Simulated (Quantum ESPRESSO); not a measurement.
# The valence band of MgSe as photoemission sees it, part 3 of 18

Wanted: projected DOS of MgSe, weighted into photoemission and X-ray emission spectra, at several levels of theory.

Quantum ESPRESSO 7.5; DFT, PBEsol, plane waves, ultrasoft GBRV pseudopotentials, scalar-relativistic (the session's first sound run).

So far. Step 2 (The base run: self-consistent run): At this level the gap is 1.77 eV on the k-mesh of the self-consistent run, which can miss the band edges.

The database entry behind the starting cell differs from later determinations by our own check (0.1 to 0.3 % short, probably kX units), so it need not match the best structure at ambient conditions.

### 4. Projected DOS and spectra

projwfc.x splits the states by atom and shell, which the spectra need, since each shell has its own cross section.

The input, projwfc.in:

```
&projwfc
  prefix = 'pes'
  outdir = './tmp'
  filpdos = 'pes'
  ngauss = 0
  degauss = 0.00735
  DeltaE = 0.05
  Emin = -28.82
  Emax = 19.18
/
```

Started as:

```bash
> OMP_NUM_THREADS=1 mpirun -n 4 projwfc.x -nk 4 -in projwfc.in > projwfc.out
```

What it wrote:

```text
[banner, memory and clock lines left out]
Program PROJWFC v.7.5 starts

          URL

     ./tmp/pes.save/

     IMPORTANT: XC functional enforced from input :
     Exchange-correlation= PBESOL
                           (   1   4  10   8   0   0   0)
     Any further DFT definition will be discarded
     Please, verify this is what you really want

     G-vector sticks info

     Gaussian broadening (read from input): ngauss,degauss=   0    0.007350

     Calling projwave ....

  Problem Sizes
  natomwfc =            9
  nbnd     =           16
  nkstot   =          104
  npwx     =         1211
  nkb      =           37

     Atomic states used for projection
     (read from pseudopotential files):

     state #   1: atom   1 (Se ), wfc  1 (l=0 m= 1)
     state #   2: atom   1 (Se ), wfc  2 (l=1 m= 1)
     state #   3: atom   1 (Se ), wfc  2 (l=1 m= 2)
     state #   4: atom   1 (Se ), wfc  2 (l=1 m= 3)
     state #   5: atom   2 (Mg ), wfc  1 (l=0 m= 1)
     state #   6: atom   2 (Mg ), wfc  2 (l=1 m= 1)
     state #   7: atom   2 (Mg ), wfc  2 (l=1 m= 2)
     state #   8: atom   2 (Mg ), wfc  2 (l=1 m= 3)
     state #   9: atom   2 (Mg ), wfc  3 (l=0 m= 1)

 k =   0.0000000000  0.0000000000  0.0000000000
==== e(   1) =   -68.84967 eV ====
     psi = 0.997*[#   5]+0.003*[#   9]
    |psi|^2 = 1.000
==== e(   2) =   -35.80508 eV ====
     psi = 0.333*[#   6]+0.333*[#   7]+0.333*[#   8]
    |psi|^2 = 1.000
==== e(   3) =   -35.80508 eV ====
     psi = 0.333*[#   6]+0.333*[#   7]+0.333*[#   8]
    |psi|^2 = 1.000
==== e(   4) =   -35.80508 eV ====
     psi = 0.333*[#   6]+0.333*[#   7]+0.333*[#   8]
    |psi|^2 = 1.000
==== e(   5) =    -6.84484 eV ====
     psi = 0.614*[#   1]+0.383*[#   9]+0.002*[#   5]
    |psi|^2 = 1.000
==== e(   6) =     6.12972 eV ====
     psi = 0.328*[#   2]+0.328*[#   3]+0.328*[#   4]
    |psi|^2 = 0.985
==== e(   7) =     6.12972 eV ====
     psi = 0.328*[#   2]+0.328*[#   3]+0.328*[#   4]
    |psi|^2 = 0.985
==== e(   8) =     6.12972 eV ====
     psi = 0.328*[#   2]+0.328*[#   3]+0.328*[#   4]
    |psi|^2 = 0.985
==== e(   9) =     8.62782 eV ====
     psi = 0.613*[#   9]+0.385*[#   1]
    |psi|^2 = 0.999
==== e(  10) =    13.47326 eV ====

    |psi|^2 = 0.000
==== e(  11) =    13.47326 eV ====

    |psi|^2 = 0.000
==== e(  12) =    13.47326 eV ====

    |psi|^2 = 0.000
==== e(  13) =    16.09603 eV ====

    |psi|^2 = 0.000
==== e(  14) =    16.09603 eV ====

    |psi|^2 = 0.000
==== e(  15) =    16.91858 eV ====

    |psi|^2 = 0.000
==== e(  16) =    17.32679 eV ====
     psi = 0.004*[#   2]+0.004*[#   3]+0.004*[#   4]
    |psi|^2 = 0.013

 k =   0.0505076272  0.0505076272 -0.0505076272
[...]
psi = 0.997*[#   5]+0.003*[#   9]
[...]
psi = 0.333*[#   6]+0.333*[#   7]+0.333*[#   8]
[...]
psi = 0.333*[#   6]+0.333*[#   7]+0.333*[#   8]
[...]
psi = 0.333*[#   6]+0.333*[#   7]+0.333*[#   8]
[...]
psi = 0.623*[#   1]+0.373*[#   9]+0.002*[#   5]
[...]
psi = 0.289*[#   2]+0.289*[#   3]+0.289*[#   4]+0.061*[#   9]+0.055*[#   1]

[...]
psi = 0.328*[#   2]+0.328*[#   3]+0.328*[#   4]
[...]
psi = 0.328*[#   2]+0.328*[#   3]+0.328*[#   4]
[...]
psi = 0.560*[#   9]+0.320*[#   1]+0.036*[#   2]+0.036*[#   3]+0.036*[#   4]

[...]
psi = 0.003*[#   2]+0.003*[#   3]+0.003*[#   4]+0.001*[#   9]
[...]
psi = 0.004*[#   2]+0.004*[#   3]+0.004*[#   4]
[...]
k =   0.1010152545  0.1010152545 -0.1010152545
[...]
psi = 0.996*[#   5]+0.002*[#   9]
[...]
psi = 0.333*[#   6]+0.333*[#   7]+0.333*[#   8]
[...]
psi = 0.651*[#   1]+0.342*[#   9]+0.002*[#   5]+0.002*[#   2]+0.002*[#   3]
          +0.002*[#   4]
[...]
psi = 0.257*[#   2]+0.257*[#   3]+0.257*[#   4]+0.111*[#   9]+0.099*[#   1]
          +0.002*[#   5]
[...]
psi = 0.512*[#   9]+0.239*[#   1]+0.055*[#   2]+0.055*[#   3]+0.055*[#   4]

[...]
psi = 0.027*[#   9]+0.014*[#   2]+0.014*[#   3]+0.014*[#   4]+0.009*[#   1]

[...]
psi = 0.005*[#   9]+0.005*[#   2]+0.005*[#   3]+0.005*[#   4]
[...]
k =   0.1515228817  0.1515228817 -0.1515228817
[...]
psi = 0.996*[#   5]+0.001*[#   2]+0.001*[#   3]+0.001*[#   4]
[...]
psi = 0.700*[#   1]+0.290*[#   9]+0.003*[#   2]+0.003*[#   3]+0.003*[#   4]
          +0.001*[#   5]
[...]
psi = 0.244*[#   2]+0.244*[#   3]+0.244*[#   4]+0.139*[#   9]+0.108*[#   1]
          +0.003*[#   5]
[...]
psi = 0.427*[#   9]+0.156*[#   1]+0.042*[#   2]+0.042*[#   3]+0.042*[#   4]

[...]
psi = 0.130*[#   9]+0.037*[#   2]+0.037*[#   3]+0.037*[#   4]+0.033*[#   1]

[...]
psi = 0.011*[#   9]+0.005*[#   2]+0.005*[#   3]+0.005*[#   4]+0.001*[#   1]

[...]
k =   0.2020305089  0.2020305089 -0.2020305089
[...]
psi = 0.995*[#   5]+0.002*[#   2]+0.002*[#   3]+0.002*[#   4]
[...]
psi = 0.772*[#   1]+0.216*[#   9]+0.003*[#   2]+0.003*[#   3]+0.003*[#   4]

[...]
psi = 0.239*[#   2]+0.239*[#   3]+0.239*[#   4]+0.170*[#   9]+0.093*[#   1]
          +0.003*[#   5]
[...]
psi = 0.315*[#   9]+0.088*[#   1]+0.026*[#   2]+0.026*[#   3]+0.026*[#   4]

[...]
psi = 0.288*[#   9]+0.061*[#   2]+0.061*[#   3]+0.061*[#   4]+0.046*[#   1]

[...]
psi = 0.006*[#   9]+0.002*[#   2]+0.002*[#   3]+0.002*[#   4]
[...]
psi = 0.001*[#   9]
[...]
k =   0.2525381361  0.2525381361 -0.2525381361
[...]
psi = 0.993*[#   5]+0.002*[#   2]+0.002*[#   3]+0.002*[#   4]
[...]
psi = 0.862*[#   1]+0.126*[#   9]+0.002*[#   2]+0.002*[#   3]+0.002*[#   4]

[...]
+0.004*[#   5]
[...]
+0.002*[#   5]
[...]
k =   0.3030457634  0.3030457634 -0.3030457634
[...]
psi = 0.992*[#   5]+0.003*[#   2]+0.003*[#   3]+0.003*[#   4]
[...]
psi = 0.951*[#   1]+0.039*[#   9]
[...]
+0.004*[#   5]
[...]
+0.003*[#   5]
[...]
+0.001*[#   5]
[...]
k =  -0.3535533906 -0.3535533906  0.3535533906
[...]
psi = 0.991*[#   5]+0.003*[#   2]+0.003*[#   3]+0.003*[#   4]
[...]
psi = 0.990*[#   1]
[...]
psi = 0.008*[#   1]
[...]
k =   0.1010152545 -0.0000000000  0.0000000000
[...]
psi = 0.997*[#   5]+0.002*[#   9]
[...]
k =   0.1515228817  0.0505076272 -0.0505076272
[...]
psi = 0.997*[#   5]+0.002*[#   9]
[...]
+0.002*[#   4]
[...]
+0.002*[#   5]
[...]
psi = 0.001*[#   2]+0.001*[#   3]+0.001*[#   4]+0.001*[#   9]
[...]
psi = 0.004*[#   2]+0.004*[#   3]+0.004*[#   4]+0.002*[#   9]
[...]
k =   0.2020305089  0.1010152545 -0.1010152545
[...]
psi = 0.996*[#   5]
[...]
+0.001*[#   5]
[...]
+0.002*[#   5]
[...]
psi = 0.006*[#   9]+0.004*[#   2]+0.004*[#   3]+0.004*[#   4]
[...]
k =   0.2525381361  0.1515228817 -0.1515228817
[...]
psi = 0.995*[#   5]+0.001*[#   2]+0.001*[#   3]+0.001*[#   4]
[...]
+0.003*[#   5]
[...]
psi = 0.004*[#   9]+0.002*[#   2]+0.002*[#   3]+0.002*[#   4]
[...]
k =   0.3030457634  0.2020305089 -0.2020305089
[...]
psi = 0.994*[#   5]+0.002*[#   2]+0.002*[#   3]+0.002*[#   4]
[...]
+0.004*[#   5]
[...]
k =   0.3535533906  0.2525381361 -0.2525381361
[...]
psi = 0.992*[#   5]+0.002*[#   2]+0.002*[#   3]+0.002*[#   4]
[...]
psi = 0.322*[#   2]+0.322*[#   3]+0.322*[#   4]+0.003*[#   1]
[...]
k =  -0.3030457634 -0.4040610178  0.4040610178
[...]
psi = 0.985*[#   1]+0.005*[#   9]
[...]
k =  -0.2525381361 -0.3535533906  0.3535533906
[...]
psi = 0.972*[#   1]+0.017*[#   9]
[...]
psi = 0.996*[#   5]+0.001*[#   9]
[...]
psi = 0.002*[#   9]
[...]
psi = 0.997*[#   5]+0.002*[#   9]
[...]
psi = 0.997*[#   5]+0.001*[#   9]
[...]
psi = 0.996*[#   5]
[...]
psi = 0.001*[#   9]
[...]
psi = 0.003*[#   9]
[...]
psi = 0.003*[#   9]
[...]
psi = 0.996*[#   5]
[...]
psi = 0.001*[#   9]
[...]
psi = 0.001*[#   9]
[...]
psi = 0.001*[#   9]
[...]
psi = 0.006*[#   9]
[...]
psi = 0.004*[#   9]+0.001*[#   1]
[...]
psi = 0.015*[#   9]+0.009*[#   1]
[...]
psi = 0.997*[#   5]
[...]
psi = 0.997*[#   5]
[...]
psi = 0.998*[#   5]
[...]
psi = 0.001*[#   9]
[...]
psi = 0.998*[#   5]
[...]
psi = 0.005*[#   9]+0.001*[#   1]
[...]
psi = 0.997*[#   5]+0.001*[#   9]
[...]
psi = 0.974*[#   1]+0.019*[#   9]
[...]
psi = 0.006*[#   2]+0.006*[#   
[... cut ...]
[...]
psi = 0.999*[#   5]
[...]
psi = 0.999*[#   5]
[...]
psi = 0.945*[#   1]+0.051*[#   9]
[...]
psi = 0.002*[#   9]
[...]
psi = 0.998*[#   5]
[...]
psi = 0.962*[#   1]+0.035*[#   9]
[...]
k =  -0.7071067812  0.0000000000  0.0000000000
[...]
psi = 0.999*[#   5]
[...]
psi = 0.946*[#   1]+0.052*[#   9]
[...]
psi = 0.929*[#   9]+0.050*[#   1]
[...]
k =   0.2020305089  0.1010152545  0.0000000000
[...]
psi = 0.996*[#   5]+0.001*[#   9]
[...]
k =   0.2525381361  0.1515228817 -0.0505076272
[...]
+0.003*[#   5]
[...]
k =   0.3030457634  0.2020305089 -0.1010152545
[...]
+0.003*[#   5]
[...]
k =   0.3535533906  0.2525381361 -0.1515228817
[...]
+0.003*[#   5]
[...]
+0.001*[#   5]
[...]
k =  -0.3030457634 -0.4040610178  0.5050762723
[...]
+0.003*[#   5]
[...]
psi = 0.190*[#   9]+0.025*[#   2]+0.025*[#   3]+0.025*[#   4]+0.002*[#   1]
          +0.001*[#   5]
[...]
psi = 0.353*[#   9]+0.053*[#   2]+0.053*[#   3]+0.053*[#   4]+0.008*[#   1]
          +0.002*[#   5]
[...]
k =  -0.2525381361 -0.3535533906  0.4545686450
[...]
psi = 0.992*[#   5]+0.002*[#   2]+0.002*[#   3]+0.002*[#   4]
[...]
psi = 0.333*[#   6]+0.333*[#   7]+0.333*[#   8]
[...]
psi = 0.333*[#   6]+0.333*[#   7]+0.333*[#   8]
[...]
psi = 0.333*[#   6]+0.333*[#   7]+0.333*[#   8]
[...]
psi = 0.988*[#   1]+0.001*[#   2]+0.001*[#   3]+0.001*[#   4]
[...]
psi = 0.279*[#   9]+0.238*[#   2]+0.238*[#   3]+0.238*[#   4]+0.003*[#   5]

[...]
psi = 0.316*[#   2]+0.316*[#   3]+0.316*[#   4]+0.005*[#   1]
[...]
psi = 0.325*[#   2]+0.325*[#   3]+0.325*[#   4]+0.004*[#   9]
[...]
psi = 0.008*[#   2]+0.008*[#   3]+0.008*[#   4]+0.005*[#   1]
[...]
psi = 0.254*[#   9]+0.031*[#   2]+0.031*[#   3]+0.031*[#   4]+0.002*[#   5]

[...]
psi = 0.004*[#   2]+0.004*[#   3]+0.004*[#   4]
[...]
psi = 0.425*[#   9]+0.060*[#   2]+0.060*[#   3]+0.060*[#   4]+0.003*[#   5]

[...]
psi = 0.005*[#   9]+0.002*[#   2]+0.002*[#   3]+0.002*[#   4]
[...]
psi = 0.014*[#   9]+0.003*[#   2]+0.003*[#   3]+0.003*[#   4]
[...]
k =   0.3030457634  0.1010152545  0.0000000000
==== e(   1) =   -68.84959 eV ====
     psi = 0.996*[#   5]+0.001*[#   2]+0.001*[#   3]+0.001*[#   4]
    |psi|^2 = 1.000
==== e(   2) =   -35.80657 eV ====
     psi = 0.333*[#   6]+0.333*[#   7]+0.333*[#   8]
    |psi|^2 = 1.000
==== e(   3) =   -35.80568 eV ====
     psi = 0.333*[#   6]+0.333*[#   7]+0.333*[#   8]
    |psi|^2 = 1.000
==== e(   4) =   -35.80547 eV ====
     psi = 0.333*[#   6]+0.333*[#   7]+0.333*[#   8]
    |psi|^2 = 1.000
==== e(   5) =    -6.30524 eV ====
     psi = 0.735*[#   1]+0.249*[#   9]+0.005*[#   2]+0.005*[#   3]+0.005*[#   4]

    |psi|^2 = 0.999
==== e(   6) =     3.48958 eV ====
     psi = 0.238*[#   2]+0.238*[#   3]+0.238*[#   4]+0.157*[#   9]+0.118*[#   1]
          +0.002*[#   5]
    |psi|^2 = 0.992
==== e(   7) =     5.09928 eV ====
     psi = 0.319*[#   2]+0.319*[#   3]+0.319*[#   4]
    |psi|^2 = 0.958
==== e(   8) =     5.47045 eV ====
     psi = 0.322*[#   2]+0.322*[#   3]+0.322*[#   4]+0.002*[#   1]+0.001*[#   9]

    |psi|^2 = 0.971
==== e(   9) =    10.7931
```

Run time: 1 s. Hardware: 4 MPI ranks of Arm Neoverse V2, shared host.

This step gave:

- zero of energy: valence-band maximum
- gap from the DOS mesh: 1.767 eV
- share of occupied states in no projected shell: 0.0204 of the occupied states in the window

The DOS has structure finer than the step of the table below, so its rows give means over 1 eV, whole bins alone (the curve runs from -14.6 to 10.8 eV). Peaks (eV: height): total -11.6: 3.17, -4.0: 2.5, -1.3: 2.17, 4.6: 2.08; Se 4p -4.0: 2.04, -1.8: 1.75, -1.3: 2.04, -0.8: 1.76; Se 4s -11.6: 3.07; Mg 3s -3.9: 0.358, 3.2: 0.334, 3.8: 0.543, 4.6: 0.695; Mg 3p* 6.7: 1.56, 7.0: 1.46, 8.2: 1.62, 8.7: 1.75.

* holds the states left over by the projection beside any projected weight of its own. Table of DOS by E, zero at the valence-band maximum; means over each step; values in states/eV/cell:

| E (eV) | total | Se 4p | Se 4s | Mg 3s | Mg 3p* |
| --- | --- | --- | --- | --- | --- |
| -14 | 0 | 0 | 0 | 0 | 0 |
| -13 | 0.162 | 0.00124 | 0.111 | 0.0497 | 4.4e-5 |
| -12 | 1.68 | 0.0149 | 1.53 | 0.127 | 0.00678 |
| -11 | 0.159 | 4.6e-4 | 0.155 | 0.00270 | 6.1e-4 |
| -10 | 0 | 0 | 0 | 0 | 0 |
| -9 | 0 | 0 | 0 | 0 | 0 |
| -8 | 0 | 0 | 0 | 0 | 0 |
| -7 | 0 | 0 | 0 | 0 | 0 |
| -6 | 0 | 0 | 0 | 0 | 0 |
| -5 | 0.218 | 0.157 | 0.00235 | 0.0577 | 9.6e-4 |
| -4 | 1.39 | 1.11 | 0.0399 | 0.221 | 0.0191 |
| -3 | 0.825 | 0.706 | 0.0283 | 0.0670 | 0.0242 |
| -2 | 1.39 | 1.27 | 0.0127 | 0.0573 | 0.0514 |
| -1 | 1.76 | 1.68 | 0.00546 | 0.0152 | 0.0573 |
| 0 | 0.411 | 0.402 | 6.3e-4 | 6.6e-4 | 0.00751 |
| 1 | 5.8e-6 | 0 | 0 | 5.4e-6 | 0 |
| 2 | 0.0794 | 0.00527 | 0.00359 | 0.0646 | 0.00593 |
| 3 | 0.315 | 0.0386 | 0.0136 | 0.202 | 0.0611 |
| 4 | 1.07 | 0.129 | 0.0409 | 0.403 | 0.501 |
| 5 | 1.04 | 0.0933 | 0.0257 | 0.224 | 0.695 |
| 6 | 1.37 | 0.0653 | 0.00550 | 0.100 | 1.20 |
| 7 | 1.45 | 0.0507 | 0.00755 | 0.0667 | 1.32 |
| 8 | 1.29 | 0.0552 | 0.00660 | 0.0809 | 1.15 |
| 9 | 1.20 | 0.0665 | 0.00361 | 0.118 | 1.01 |
| 10 | 0.996 | 0.0271 | 0.00183 | 0.0387 | 0.928 |

This run's widths, added to any smearing of the DOS itself: Gaussian 0.45 eV, Lorentzian 0.05 eV plus 0.05 an eV of depth. The intensity by binding energy, zero at the valence-band maximum; values in % of the maximum within 13 eV:

| binding energy (eV) | 21.2 eV | 40.8 eV | 100 eV | 1486.7 eV | 8047.8 eV |
| --- | --- | --- | --- | --- | --- |
| -1 | 1.02 | 1.07 | 0.917 | 1.12 | 0.505 |
| 0 | 22.3 | 22.1 | 17.1 | 22.0 | 8.65 |
| 1 | 99.6 | 99.1 | 76.8 | 98.2 | 38.4 |
| 2 | 76.0 | 77.5 | 61.5 | 76.5 | 30.5 |
| 3 | 44.8 | 47.1 | 39.0 | 47.2 | 19.8 |
| 4 | 70.8 | 76.9 | 64.8 | 75.4 | 31.4 |
| 5 | 11.2 | 12.7 | 11.0 | 12.2 | 5.13 |
| 6 | 1.38 | 1.67 | 1.74 | 1.93 | 1.07 |
| 7 | 0.612 | 0.907 | 1.25 | 1.34 | 0.963 |
| 8 | 0.359 | 0.778 | 1.44 | 1.49 | 1.27 |
| 9 | 0.239 | 0.977 | 2.29 | 2.31 | 2.17 |
| 10 | 0.172 | 1.95 | 5.25 | 5.27 | 5.17 |
| 11 | - | 9.89 | 28.7 | 28.8 | 28.8 |
| 12 | - | 31.2 | 88.8 | 88.2 | 87.9 |
| 13 | - | 7.35 | 19.4 | 18.6 | 18.3 |
| 14 | - | 1.58 | 4.21 | 4.12 | 4.04 |

Maxima picked by a test of local sharpness, so broad peaks and shoulders can be missing; peaks within 0.45 eV of a curve's cut are left out. Valence peaks, by row:

| photon energy (eV) | binding energy (eV) | height (% of the maximum within 13 eV) | main shell | its share (%) |
| --- | --- | --- | --- | --- |
| 21.2 | 4 | 71.36 | Se 4p | 98.86 |
| 21.2 | 1.25 | 100 | Se 4p | 99.81 |
| 40.8 | 11.8 | 34.51 | Se 4s | 90.66 |
| 40.8 | 4 | 77.56 | Se 4p | 88.97 |
| 40.8 | 1.25 | 100 | Se 4p | 97.63 |
| 100 | 11.75 | 100 | Se 4s | 96.57 |
| 100 | 4 | 65.27 | Se 4p | 80.69 |
| 100 | 1.3 | 77.86 | Se 4p | 95.6 |
| 1487 | 11.75 | 100 | Se 4s | 98.26 |
| 1487 | 4 | 75.95 | Se 4p | 90.9 |
| 1487 | 1.25 | 99 | Se 4p | 98.66 |
| 8048 | 11.75 | 100 | Se 4s | 99.34 |
| 8048 | 4 | 31.67 | Se 4p | 84.45 |
| 8048 | 1.25 | 38.85 | Se 4p | 97.39 |

Shapes are the site's partial DOS without matrix elements, which overweights lines from ligand s bands. Table of intensity by emission energy less the core level's binding energy, zero at the valence-band maximum; read off at these points; values in % of the unpolarised maximum:

| emission energy less the core level's binding energy (eV) | Se K-beta valence | Se L3-N1 | Mg L2,3 |
| --- | --- | --- | --- |
| -14.50 | 1.76 | 10.4 | 1.74 |
| -14.00 | 1.95 | 15.6 | 3.05 |
| -13.50 | 2.17 | 25.1 | 6.98 |
| -13.00 | 2.44 | 42.8 | 20.5 |
| -12.50 | 2.74 | 70.4 | 40.1 |
| -12.22 | 2.91 | 87.0 | 43.9 |
| -12.00 | 3.04 | 96.6 | 41.0 |
| -11.82 | 3.14 | 99.9 | 35.3 |
| -11.50 | 3.32 | 92.0 | 21.6 |
| -11.00 | 3.60 | 59.5 | 7.24 |
| -10.50 | 3.96 | 33.4 | 3.13 |
| -10.00 | 4.43 | 19.7 | 1.83 |
| -9.50 | 5.04 | 12.8 | 1.27 |
| -9.00 | 5.84 | 8.87 | 0.981 |
| -8.50 | 6.87 | 6.53 | 0.836 |
| -8.00 | 8.23 | 5.03 | 0.781 |
| -7.50 | 10.1 | 4.02 | 0.804 |
| -7.00 | 12.6 | 3.33 | 0.920 |
| -6.50 | 16.3 | 2.86 | 1.20 |
| -6.00 | 21.8 | 2.59 | 1.88 |
| -5.50 | 30.0 | 2.56 | 4.60 |
| -5.00 | 41.3 | 2.93 | 24.3 |
| -4.50 | 54.7 | 3.91 | 69.8 |
| -4.00 | 66.4 | 5.05 | 98.6 |
| -3.50 | 74.6 | 5.18 | 52.8 |
| -3.00 | 81.4 | 4.51 | 31.4 |
| -2.50 | 89.2 | 3.71 | 27.5 |
| -2.00 | 96.6 | 2.96 | 27.5 |
| -1.50 | 100.0 | 2.28 | 17.2 |
| -1.00 | 95.0 | 1.71 | 7.11 |
| -0.50 | 80.8 | 1.26 | 2.13 |
| 0.00 | 61.3 | 0.944 | 0.699 |
| 0.50 | 43.2 | 0.749 | 0.390 |
| 1.00 | 30.2 | 0.633 | 0.305 |

The spectra weight each projected shell by its atomic cross section (Dirac–Hartree–Slater) and angular factor, for unpolarised light with the analyser at 45° from the beam. Broadening, on top of any smearing of the DOS itself: a Gaussian of 0.45 eV and a Lorentzian of 0.05 eV plus 0.05 times the binding energy (full widths). Curves are cut 10 eV under the photon energy, above any shell that the free atom's threshold puts out of reach, or at the lower edge of the window: 10.6 eV at 21.2 eV, 14.6 eV at 40.8 eV, 14.6 eV at 100 eV, 14.6 eV at 1486.7 eV and 14.6 eV at 8047.8 eV. A star in tables and legends marks shells that hold the states left over by the projection (2.0 % of the filled ones), a stand-in for orbitals that the files don't project on. Dipole terms alone, which is rough above 3 keV; no background, satellites or final-state effects.

How the area divides among the shells (%):

| shell | 21.2 eV | 40.8 eV | 100 eV | 1486.7 eV | 8047.8 eV |
| --- | --- | --- | --- | --- | --- |
| Se 4s | 0.0 | 13.3 | 37.3 | 33.3 | 56.6 |
| Se 4p | 99.5 | 81.0 | 56.4 | 64.9 | 42.2 |
| Mg 3s | 0.5 | 4.8 | 5.4 | 1.8 | 1.1 |

(Part 3 of 18 ends here.)

[Logs are printed without paths, hosts, clocks, repeated set-up lines and the standing remarks that a program may print on its own settings, such as how far it seeks lower states.]

[Hosts, paths, dates, database ids (printed as entryN), source tags and the programs' standing remarks are cut or masked in the printed files.]

[Maps of the electrostatic potential energy from the unnamed code leave out the sawtooth potential of an applied field or a dipole correction, so their vacuum need not be flat; work functions include it.]

[Peak lists hold at most the 14 tallest peaks of each spectrum; further lines can be left out.]
